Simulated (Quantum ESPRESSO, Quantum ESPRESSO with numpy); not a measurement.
# BaS under biaxial strain, [001] free, part 3 of 3

How do the gap, the valleys and the masses of BaS change in a film strained to its substrate, grown along [001]? The cell was relaxed beforehand at this level; its volume lies 4.8 % under that of the starting entry.

Quantum ESPRESSO 7.5; DFT LDA, scalar-relativistic, plane waves, GBRV ultrasoft pseudopotentials.

So far, gap (eV): step 4 (band edges, strain +0 %) 1.90; step 10 (strain -0.01) 1.84; step 12 (strain 0.01) 1.89; step 14 (strain -0.015) 1.82; step 16 (strain 0.015) 1.89.

## 17. Cell, strain -2 %

The cell differs from the one that the last finished run ended in (a 4.467 → 4.413 Å, b 4.467 → 4.413 Å, c 4.510 → 4.354 Å, α 59.7 → 60.4°, β 59.7 → 60.4°, γ 60.6 → 59.1°).

Input file scf.in:

```
 &control
    calculation='scf',
    prefix='x',
    outdir='./tmp',
    pseudo_dir='./pseudo',
    tprnfor=.true.,
    tstress=.true.,
 /
 &system
    ibrav=0,
    nat=2,
    ntyp=2,
    ecutwfc=40.0,
    ecutrho=240.0,
    occupations='smearing',
    smearing='gaussian',
    degauss=0.001,
 /
 &electrons
    conv_thr=1.0d-10,
    mixing_beta=0.7,
    electron_maxstep=100,
 /
ATOMIC_SPECIES
 Ba    137.3270  Ba.upf
 S      32.0600  S.upf
CELL_PARAMETERS angstrom
     0.000000000    3.079008736    3.161477762
     3.079008736    0.000000000    3.161477762
     3.079008736    3.079008736    0.000000000
ATOMIC_POSITIONS crystal
 Ba     0.000000000   0.000000000   0.000000000
 S      0.500000000   0.500000000   0.500000000
K_POINTS automatic
 6 6 6 0 0 0
```

The run is started by

```sh
$ OMP_NUM_THREADS=1 mpirun -n 4 pw.x -nk 4 -in scf.in > scf.out
```

What it wrote:

```text
[banner, memory and clock lines left out]
Program PWSCF v.7.5

     Message from routine setup:
     using ibrav=0 with symmetry is DISCOURAGED, use correct ibrav instead

     G-vector sticks info

     bravais-lattice index     =            0
     lattice parameter (alat)  =       8.3395  a.u.
     unit-cell volume          =     404.5187 (a.u.)^3
     number of atoms/cell      =            2
     number of atomic types    =            2
[...]
Computing stress (Cartesian axis) and pressure

     negative rho (up, down):  9.020E-02 0.000E+00
          total   stress  (Ry/bohr**3)                   (kbar)     P=       19.72
   0.00020107   0.00000000  -0.00000000           29.58        0.00       -0.00
  -0.00000000   0.00020107  -0.00000000           -0.00       29.58       -0.00
  -0.00000000  -0.00000000   0.00000000           -0.00       -0.00        0.00

     XML data file, charge density, pseudopotentials, collected wavefunctions
[key lines of the parts left out:]
!    total energy              =     -94.75333823 Ry
the Fermi energy is     8.2173 ev
convergence has been achieved in   8 iterations
```

It took 6.3 s on 4 MPI ranks of Arm Neoverse V1, shared host; peak memory 0.22 GiB; 25 s of CPU time.

With a free strain of +0.62 %, built into this cell, the stress on the free axis is gone.

## 18. Band edges, strain -2 %

Input file bands.in:

```
 &control
  verbosity = 'high'
    calculation='bands',
    prefix='x',
    outdir='./tmp',
    pseudo_dir='./pseudo',
 /
 &system
  nbnd = 16
    ibrav=0,
    nat=2,
    ntyp=2,
    ecutwfc=40.0,
    ecutrho=240.0,
    occupations='smearing',
    smearing='gaussian',
    degauss=0.001,
 /
 &electrons
  diago_full_acc = .true.
  diago_thr_init = 1.0d-9
    conv_thr=1.0d-10,
    mixing_beta=0.7,
    electron_maxstep=100,
 /
ATOMIC_SPECIES
 Ba    137.3270  Ba.upf
 S      32.0600  S.upf
CELL_PARAMETERS angstrom
     0.000000000    3.079008736    3.161477762
     3.079008736    0.000000000    3.161477762
     3.079008736    3.079008736    0.000000000
ATOMIC_POSITIONS crystal
 Ba     0.000000000   0.000000000   0.000000000
 S      0.500000000   0.500000000   0.500000000
K_POINTS crystal
 265
   0.000000000  0.500000000  0.500000000 1
   0.000000000  0.519601578  0.519601578 1
   0.019601578  0.500000000  0.519601578 1
   0.020126593  0.520126593  0.500000000 1
   0.013860409  0.513860409  0.527720818 1
  -0.013860409  0.513860409  0.500000000 1
   0.014231650  0.528092059  0.513860409 1
  -0.014231650  0.499628759  0.513860409 1
      [... 257 more points cut here ...]
```

The run is started by

```sh
$ OMP_NUM_THREADS=1 mpirun -n 4 pw.x -nk 4 -in bands.in > bands.out
```

What it wrote:

```text
[banner, memory and clock lines left out]
Program PWSCF v.7.5

     Atomic positions and unit cell read from directory:
     ./tmp/x.save/

     Message from routine setup:
     using ibrav=0 with symmetry is DISCOURAGED, use correct ibrav instead

     G-vector sticks info

     bravais-lattice index     =            0
     lattice parameter (alat)  =       8.3395  a.u.
     unit-cell volume          =     404.5187 (a.u.)^3
     number of atoms/cell      =            2
     number of atomic types    =            2
     number of electrons       =        16.00
[...]
k = 0.7447-0.0000-0.0000 (  1718 PWs)   bands (ev):

   -19.1790  -4.9685  -4.5726  -4.5103  -3.8601   6.1455   6.3135   6.4503
[...]
k = 0.7166 0.0281 0.0000 (  1722 PWs)   bands (ev):

[...]
k = 0.7166 0.0000 0.0281 (  1730 PWs)   bands (ev):

[...]
[... levels at further points cut ...]
          k = 0.0324-0.0324 0.6655 (  1722 PWs)   bands (ev):

   -19.1872  -4.9391  -4.5736  -4.5151  -3.7936   5.9694   6.3874   6.4103
     8.3628  12.6284  12.9313  14.1712  14.3939  14.4791  14.8554  15.7606

     XML data file, pseudopotentials, collected wavefunctions
```

Elapsed: 41 s, on 4 MPI ranks; peak memory 0.22 GiB.

Principal masses from central differences at 0.008 and 0.03 1/Å; none where several bands meet, where no mass tensor could be fitted or where the gap at the point is too small for a parabola; 0.04 and 0.08 1/Å away from Γ, extrapolated to zero step, since the plane-wave count jumps with k. Band extrema:

```tsv
band	point	k1	k2	k3	valleys in the zone	degeneracy	E - E_VBM (eV)	direct gap there (eV)	m1 (m_e)	m2 (m_e)	m3 (m_e)	DOS mass of one valley (m_e)	conductivity mass (m_e)	non-parabolicity (1/eV)
conduction	X	0	0.5	0.5	2	1	1.787	1.831	0.288	0.306	1.24	0.478	0.398	-
conduction	X	0.5	0.5	0	1	1	1.806	1.862	0.291	0.291	1.28	0.476	0.392	-
valence	Γ	0	0	0	1	2	0	3.618	-	-	-	-	-	-
valence	X	0	0.5	0.5	2	1	-0.0439	1.831	0.271	0.931	4.2	1.02	0.6	-
valence	X	0.5	0.5	0	1	2	-0.0562	1.862	-	-	-	-	-	-
```

The gap is 1.787 eV, -111 meV against the first member of the series.

## 19. Cell, strain +2 %

The cell differs from the one that the last finished run ended in (a 4.413 → 4.474 Å, b 4.413 → 4.474 Å, c 4.354 → 4.532 Å, α 60.4 → 59.6°, β 60.4 → 59.6°, γ 59.1 → 60.9°).

scf.in, as its differences from that of step 17:

```diff
@@ -27,5 +27,5 @@
 CELL_PARAMETERS angstrom
-     0.000000000    3.079008736    3.161477762
-     3.079008736    0.000000000    3.161477762
-     3.079008736    3.079008736    0.000000000
+     0.000000000    3.204682562    3.122213536
+     3.204682562    0.000000000    3.122213536
+     3.204682562    3.204682562    0.000000000
 ATOMIC_POSITIONS crystal
```

The run is started by

```sh
$ OMP_NUM_THREADS=1 mpirun -n 4 pw.x -nk 4 -in scf.in > scf.out
```

What it wrote:

```text
[banner, memory and clock lines left out]
Program PWSCF v.7.5

     Message from routine setup:
     using ibrav=0 with symmetry is DISCOURAGED, use correct ibrav instead

     G-vector sticks info

     bravais-lattice index     =            0
     lattice parameter (alat)  =       8.4550  a.u.
     unit-cell volume          =     432.7721 (a.u.)^3
     number of atoms/cell      =            2
     number of atomic types    =            2
[...]
Computing stress (Cartesian axis) and pressure

     negative rho (up, down):  9.098E-02 0.000E+00
          total   stress  (Ry/bohr**3)                   (kbar)     P=      -15.03
  -0.00015354  -0.00000000   0.00000000          -22.59       -0.00        0.00
   0.00000000  -0.00015354  -0.00000000            0.00      -22.59       -0.00
  -0.00000000  -0.00000000   0.00000049           -0.00       -0.00        0.07

     XML data file, charge density, pseudopotentials, collected wavefunctions
[key lines of the parts left out:]
!    total energy              =     -94.75368231 Ry
the Fermi energy is     7.1462 ev
convergence has been achieved in  11 iterations
```

It took 8.7 s on 4 MPI ranks; peak memory 0.22 GiB.

With a free strain of -0.62 %, built into this cell, the stress on the free axis is gone.

## 20. Band edges, strain +2 %

Input file bands.in:

```
 &control
  verbosity = 'high'
    calculation='bands',
    prefix='x',
    outdir='./tmp',
    pseudo_dir='./pseudo',
 /
 &system
  nbnd = 16
    ibrav=0,
    nat=2,
    ntyp=2,
    ecutwfc=40.0,
    ecutrho=240.0,
    occupations='smearing',
    smearing='gaussian',
    degauss=0.001,
 /
 &electrons
  diago_full_acc = .true.
  diago_thr_init = 1.0d-9
    conv_thr=1.0d-10,
    mixing_beta=0.7,
    electron_maxstep=100,
 /
ATOMIC_SPECIES
 Ba    137.3270  Ba.upf
 S      32.0600  S.upf
CELL_PARAMETERS angstrom
     0.000000000    3.204682562    3.122213536
     3.204682562    0.000000000    3.122213536
     3.204682562    3.204682562    0.000000000
ATOMIC_POSITIONS crystal
 Ba     0.000000000   0.000000000   0.000000000
 S      0.500000000   0.500000000   0.500000000
K_POINTS crystal
 265
   0.000000000  0.500000000  0.500000000 1
   0.000000000  0.520401643  0.520401643 1
   0.020401643  0.500000000  0.520401643 1
   0.019876629  0.519876629  0.500000000 1
   0.014426140  0.514426140  0.528852280 1
  -0.014426140  0.514426140  0.500000000 1
   0.014054899  0.528481039  0.514426140 1
  -0.014054899  0.500371241  0.514426140 1
      [... 257 more points cut here ...]
```

The run is started by

```sh
$ OMP_NUM_THREADS=1 mpirun -n 4 pw.x -nk 4 -in bands.in > bands.out
```

What it wrote:

```text
[banner, memory and clock lines left out]
Program PWSCF v.7.5

     Atomic positions and unit cell read from directory:
     ./tmp/x.save/

     Message from routine setup:
     using ibrav=0 with symmetry is DISCOURAGED, use correct ibrav instead

     G-vector sticks info

     bravais-lattice index     =            0
     lattice parameter (alat)  =       8.4550  a.u.
     unit-cell volume          =     432.7721 (a.u.)^3
     number of atoms/cell      =            2
     number of atomic types    =            2
     number of electrons       =        16.00
[...]
k = 0.7266-0.0000-0.0000 (  1828 PWs)   bands (ev):

   -20.0992  -5.7026  -5.3929  -5.3476  -4.4320   5.2439   5.6281   5.7381
[...]
k = 0.6981 0.0285-0.0000 (  1834 PWs)   bands (ev):

[...]
k = 0.6981 0.0000 0.0285 (  1822 PWs)   bands (ev):

[...]
[... levels at further points cut ...]
          k = 0.0329-0.0329 0.6836 (  1846 PWs)   bands (ev):

   -20.0939  -5.7221  -5.4158  -5.3865  -4.3965   5.3826   5.5841   5.6058
     7.7727  11.7945  11.8439  13.0381  13.2891  13.4851  13.7695  14.8093

     XML data file, pseudopotentials, collected wavefunctions
```

It took 45 s on 4 MPI ranks; peak memory 0.22 GiB.

Principal masses from central differences at 0.008 and 0.03 1/Å; none where several bands meet, where no mass tensor could be fitted or where the gap at the point is too small for a parabola; 0.04 and 0.08 1/Å away from Γ, extrapolated to zero step, since the plane-wave count jumps with k. Band extrema:

```tsv
band	point	k1	k2	k3	valleys in the zone	degeneracy	E - E_VBM (eV)	direct gap there (eV)	m1 (m_e)	m2 (m_e)	m3 (m_e)	DOS mass of one valley (m_e)	conductivity mass (m_e)	non-parabolicity (1/eV)
conduction	X	0	0.5	0.5	2	1	1.904	2	0.302	0.321	1.28	0.498	0.416	-
conduction	X	0.5	0.5	0	1	1	1.881	2.087	0.317	0.317	1.24	0.5	0.422	-
valence	Γ	0	0	0	1	1	0	3.344	0.198	2.63	2.63	1.11	0.517	-
valence	X	0	0.5	0.5	2	1	-0.0961	2	0.284	0.989	6.86	1.24	0.642	-
valence	X	0.5	0.5	0	1	2	-0.2062	2.087	-	-	-	-	-	-
```

The gap is 1.881 eV, -18 meV against the first member of the series.

## 21. The series

This step: DFT LDA, scalar-relativistic, plane waves, GBRV ultrasoft pseudopotentials (Quantum ESPRESSO with numpy post-processing).

In-plane strain imposed, axis 001 free. Series, by row:

```tsv
imposed strain	strain of the first free axis	strain of the second free axis	pressure (GPa)	volume (Å³/atom)	gap (eV)	VBM	CBM	electron conductivity mass (m_e)	hole conductivity mass (m_e)	next valence level below the top (eV)	next conduction valley above the bottom (eV)
-0.02	0.00625	-	1.97	29.97	1.787	Γ	X (0,0.5,0.5)	0.398	0.719	0.108	0.0186
-0.015	0.00456	-	1.43	30.23	1.816	Γ	X (0,0.5,0.5)	0.4	0.759	0.0789	0.0143
-0.01	0.00304	-	0.92	30.49	1.845	Γ	X (0,0.5,0.5)	0.402	0.798	0.0516	0.0098
-0.005	0.00145	-	0.44	30.75	1.872	Γ	X (0,0.5,0.5)	0.405	0.815	0.025	-
0	0	-	-0.01	31.01	1.898	Γ	X (0,-0.5,-0.5)	0.407	0.778	-	-
0.005	-0.00166	-	-0.42	31.27	1.893	Γ	X (0.5,0.5,0)	0.411	-	0.0248	-
0.01	-0.00304	-	-0.82	31.54	1.89	Γ	X (0.5,0.5,0)	0.414	0.518	0.0476	0.011
0.015	-0.00456	-	-1.18	31.81	1.886	Γ	X (0.5,0.5,0)	0.418	0.517	0.0701	0.0169
0.02	-0.00625	-	-1.5	32.06	1.881	Γ	X (0.5,0.5,0)	0.422	0.517	0.0924	0.0232
```

## 22. Results

```json
{
  "strain -2 %": "gap 1.787 eV, electron conductivity mass 0.398 mₑ",
  "strain -1.5 %": "gap 1.816 eV, electron conductivity mass 0.4 mₑ",
  "strain -1 %": "gap 1.845 eV, electron conductivity mass 0.402 mₑ",
  "strain -0.5 %": "gap 1.872 eV, electron conductivity mass 0.405 mₑ",
  "strain +0 %": "gap 1.898 eV, electron conductivity mass 0.407 mₑ",
  "strain +0.5 %": "gap 1.893 eV, electron conductivity mass 0.411 mₑ",
  "strain +1 %": "gap 1.890 eV, electron conductivity mass 0.414 mₑ",
  "strain +1.5 %": "gap 1.886 eV, electron conductivity mass 0.418 mₑ",
  "strain +2 %": "gap 1.881 eV, electron conductivity mass 0.422 mₑ"
}
```

Under compression the gap changes by -55 meV for each per cent of compression (line through 5 points, worst residual 1 meV). Under tension the gap changes by -9 meV for each per cent of tension (line through 5 points, worst residual 0 meV). At small strain the free axis responds with -0.31 times the imposed strain, which is −2C12/C11 in a cubic crystal. The strain splits the valence top: the next level lies 52 meV below it at -1 % and 48 meV below it at +1 %. Without spin–orbit coupling, spacings that are not well above its splitting, and the hole masses, are not those of the real crystal. The structure type is kept, and no dislocations or phase changes relieve the strain. Valleys keep the names that they have in the unstrained crystal. The electron mass in the table averages three directions; which valleys are lowest decides the masses in and across the plane. Masses in the series are curvatures where the edge is a single band and thermal averages where it is degenerate or crowded, so they are not all alike in kind. Semilocal functionals usually give gaps that are too small, and light masses that are too light along with them. Spin–orbit coupling is left out, which can shift and split bands of the heavier elements. Principal masses come from a fit over all directions and scatter against single directions by up to about 15 % where the bands are not parabolic.

[Launcher and loader lines and one remark on files are left out of these logs.]

[Logs are printed without paths, hosts, clocks, repeated set-up lines and the standing remarks that a program may print on its own settings, such as how far it seeks lower states.]

[Hosts, paths, dates, database ids (printed as entryN), source tags and the programs' standing remarks are cut or masked in the printed files.]
